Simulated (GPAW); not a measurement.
# A GW run on CaS (Oldhamite) in GPAW, with inputs changed, part 2 of 2

Aim: change inputs of a GW run on CaS (Oldhamite) and see what moves.

GPAW 26.7.0; LDA and many-body steps on it, plane waves. Known limits of the many-body steps: not at the basis limit; coarse k mesh.

So far. Step 3 (Treatment of q = 0): Against G0W0 in GPAW (4×4×4 mesh, 145 bands, screening to 125 eV, Godby-Needs plasmon pole), the gap moves by +0.042 eV. Step 5 (Fit frequency of the plasmon pole): Against G0W0 in GPAW (4×4×4 mesh, 145 bands, screening to 125 eV, Godby-Needs plasmon pole), the gap moves by +0.054 eV.

The database entry behind the starting cell differs from later determinations by our own check (0.1 to 0.3 % short, probably kX units), so it need not match the best structure at ambient conditions.

### Step 6. No empty band in the sums

Level of this step: G0W0 on LDA, plane waves, PAW (GPAW).

The input, run.py:

```python
import json
import numpy as np
from gpaw.mpi import world
from gpaw.response.g0w0 import G0W0

gw = G0W0('full.gpw',
    filename='gw',
    kpts=[0, 5],
    bands=(6, 10),
    ecut=125,
    nbands=8,
    integrate_gamma='WS',
    ppa=True)
gw.calculate()
res = {mode: {k: v for k, v in r.items() if k != 'sigma_eskwn'}
       for mode, r in gw.all_results.items()}

if world.rank == 0:
    with open('result.json', 'w') as f:
        json.dump(res, f, default=lambda x: x.tolist())
```

The run is started by

```sh
$ mpirun -n 4 gpaw python run.py
```

Numbers of over 12 decimals in the logs are rounded to 6 here.

What it wrote:

```text
Using integrator: PointIntegrator
FrequencyGridDescriptor(from 0.000+0.000j to 0.000+27.211j eV, 2 points)
Nonperiodic BCs:  [False False False]
Using integrator: PointIntegrator
FrequencyGridDescriptor(from 0.000+0.000j to 0.000+27.211j eV, 2 points)
Nonperiodic BCs:  [False False False]
  ___  _ _ _
 |   || | | |
 | | || | | |
 |__ ||_____|
 |___|

BZ k-points: Symmetries present (total): 48

  [... matrices ...]
64 k-points: 4 x 4 x 4 Monkhorst-Pack grid + [1/8,1/8,1/8]
8 k-points in the irreducible part of the Brillouin zone
       k-points in crystal coordinates                weights
   0:     0.00000000    0.00000000    0.00000000          1/64
   1:     0.25000000    0.25000000    0.00000000          6/64
   2:     0.25000000    0.25000000    0.25000000          8/64
[...]
6:     0.50000000    0.50000000    0.25000000         24/64
   7:     0.50000000    0.50000000    0.50000000          4/64

Distributing spins, k-points and bands (1 x 2 x 4) over 4 processes
Number of blocks: 1

Quasi particle states:
k-points (IBZ indices): [0, 5]
Band range: (6, 10)
  [... matrices ...]
Computational parameters:
Plane wave cut-off: 125 eV
Number of bands: 8
Coulomb cutoff: None
Broadening: 0.1 eV

fxc modes: GW
Kernel: RPA
Using Godby-Needs plasmon-pole approximation:
  Fitting energy: i*E0, E0 = 1.000 Hartree
Summing all q:

Calculating screened Coulomb potential
No Coulomb truncation
FrequencyGridDescriptor(from 0.000+0.000j to 0.000+27.211j eV, 2 points)
Removing empty qpoint cache files...

Calculating chi0 body with:
    Ground state adapter containing:
    Number of spins: 1
    Number of kpoints: 64
    Number of irreducible kpoints: 8
    Number of completely occupied states: 8
    Number of partially occupied states: 8
[...]
Number of frequency points: 2
    Planewave cutoff: 125.0
    Number of bands: 8
    Number of planewaves: 137
    Broadening (eta): 1e-06
    comm.size: 4
    kncomm.size: 4
    blockcomm.size: 1

    Memory estimate of potentially large arrays:
        chi0_wGG: 0.572784 M / cpu
Integrating chi0 body.

Symmetries of q_c:
    Direct symmetries (Uq -> q): 48
    Indirect symmetries (TUq -> q): 0
In total 48 allowed symmetries.

  [... matrices ...]
8 groups of equivalent kpoints. 87.5% reduction.

Integral kind: response function
Integrating chi0 head and wings.

Symmetries of q_c:
    Direct symmetries (Uq -> q): 48
    Indirect symmetries (TUq -> q): 0
In total 48 allowed symmetries.

  [... matrices ...]
8 groups of equivalent kpoints. 87.5% reduction.

Integral kind: response function wings

Calculating chi0 body with:
    Ground state adapter containing:
    Number of spins: 1
    Number of kpoints: 64
    Number of irreducible kpoints: 8
    Number of completely occupied states: 8
    Number of partially occupied states: 8
    Occupied states memory: 0.9765625 M / cpu

    Linear response parametrization:
[... the further q-points ...]

Results:
f:      Occupation numbers
eps:     KS-eigenvalues [eV]
vxc:     KS vxc [eV]
exx:     Exact exchange [eV]
sigma:   Self-energies [eV]
dsigma:  Self-energy derivatives
Z:       Renormalization factors
qp:      QP-energies [eV]

k-point 0 (0): (0.000, 0.000, 0.000)                GW
band       f     eps     vxc     exx   sigma  dsigma       Z      qp
                                                                   GW
   6   1.000   4.006 -15.356 -18.073     nan     nan     nan     nan
   7   1.000   4.006 -15.356 -18.073     nan     nan     nan     nan
   8   0.000   7.909 -11.714  -6.876     nan     nan     nan     nan
[...]
k-point 1 (5): (0.500, 0.500, 0.000)                GW
band       f     eps     vxc     exx   sigma  dsigma       Z      qp
                                                                   GW
[...]
8   0.000   6.170 -11.115  -5.825     nan     nan     nan     nan
   9   0.000   9.458 -16.464  -8.969     nan     nan     nan     nan
```

Run time: 5.1 s. Hardware: 4 MPI ranks of Arm Neoverse V2, shared host; peak memory 0.91 GiB; 20 s of CPU time.

The run ended normally, though the input holds a fault or crude settings.

The fault put into this input: no empty band in the sums.

### Step 7. Correction for sheets without truncation

Changes to run.py since step 6:

```diff
@@ -10,5 +10,6 @@
     ecut=125,
-    nbands=8,
-    integrate_gamma='WS',
-    ppa=True)
+    nbands=145,
+    integrate_gamma='sphere',
+    ppa=True,
+    q0_correction=True)
 gw.calculate()
```

The run is started by

```sh
$ mpirun -n 4 gpaw python run.py
```

What it wrote:

```text
Using integrator: PointIntegrator
FrequencyGridDescriptor(from 0.000+0.000j to 0.000+27.211j eV, 2 points)
Nonperiodic BCs:  [False False False]
Using integrator: PointIntegrator
FrequencyGridDescriptor(from 0.000+0.000j to 0.000+27.211j eV, 2 points)
Nonperiodic BCs:  [False False False]

--- the script ended with ---
AssertionError
```

Run time: 12 s. Hardware: 4 MPI ranks; peak memory 0.54 GiB.

The run stopped with an error after 12 s.

The fault put into this input: correction for sheets without truncation.

### Step 8. The runs together

Times are wall times on 4 MPI ranks of Arm Neoverse V2, shared host, good to a factor of about two.

| run | mesh | bands | screening cutoff (eV) | DFT gap (eV) | gap on the mesh (eV) | direct (eV) | time |
| --- | --- | --- | --- | --- | --- | --- | --- |
| base | 4×4×4 | 145 | 125 | 2.164 | 4.126 | 5.050 | 20 s |
| treatment of q = 0 | 4×4×4 | 145 | 125 | 2.164 | 4.169 | 5.098 | 2.5 min |
| fewer bands | 4×4×4 | 12 | 125 | 2.164 | 4.718 | 5.787 | 5.5 s |
| fit frequency of the plasmon pole | 4×4×4 | 145 | 125 | 2.164 | 4.180 | 5.111 | 28 s |

### Step 9. Results

| Item | Value |
| --- | --- |
| base | 4.126 eV |
| treatment of q = 0 | 4.169 eV |
| fewer bands | 4.718 eV |
| fit frequency of the plasmon pole | 4.180 eV |
| known limits | not at the basis limit; coarse k mesh |

What this shows: Treatment of q = 0: +0.042 eV against base (keys changed: integrate_gamma). Fewer bands: +0.592 eV against base (keys changed: nbands). Fit frequency of the plasmon pole: +0.054 eV against base (keys changed: E0). Bands and cutoff are finite, so the gap is not at the basis limit. The miss can reach some tenths of an eV and take either sign; the mesh is an error of its own. These stock PAW sets were not made for GW. In the G0W0 runs levels were corrected at 2 k points alone, so a gap called «on the mesh» is the least over those, and an edge elsewhere would be missed. The 4×4×4 mesh is coarse for this cell, which bears on the long-range parts of exchange and screening.

[Paths, hosts, dates, memory and timing lines, banners, echoed tables and standing remarks are left out of the program output.]

[Logs are printed without paths, hosts, clocks, repeated set-up lines and the standing remarks that a program may print on its own settings, such as how far it seeks lower states.]

[Runs of the session that timed out or met a known fault of the program may be left out.]

[Hosts, paths, dates, database ids (printed as entryN), source tags and the programs' standing remarks are cut or masked in the printed files.]
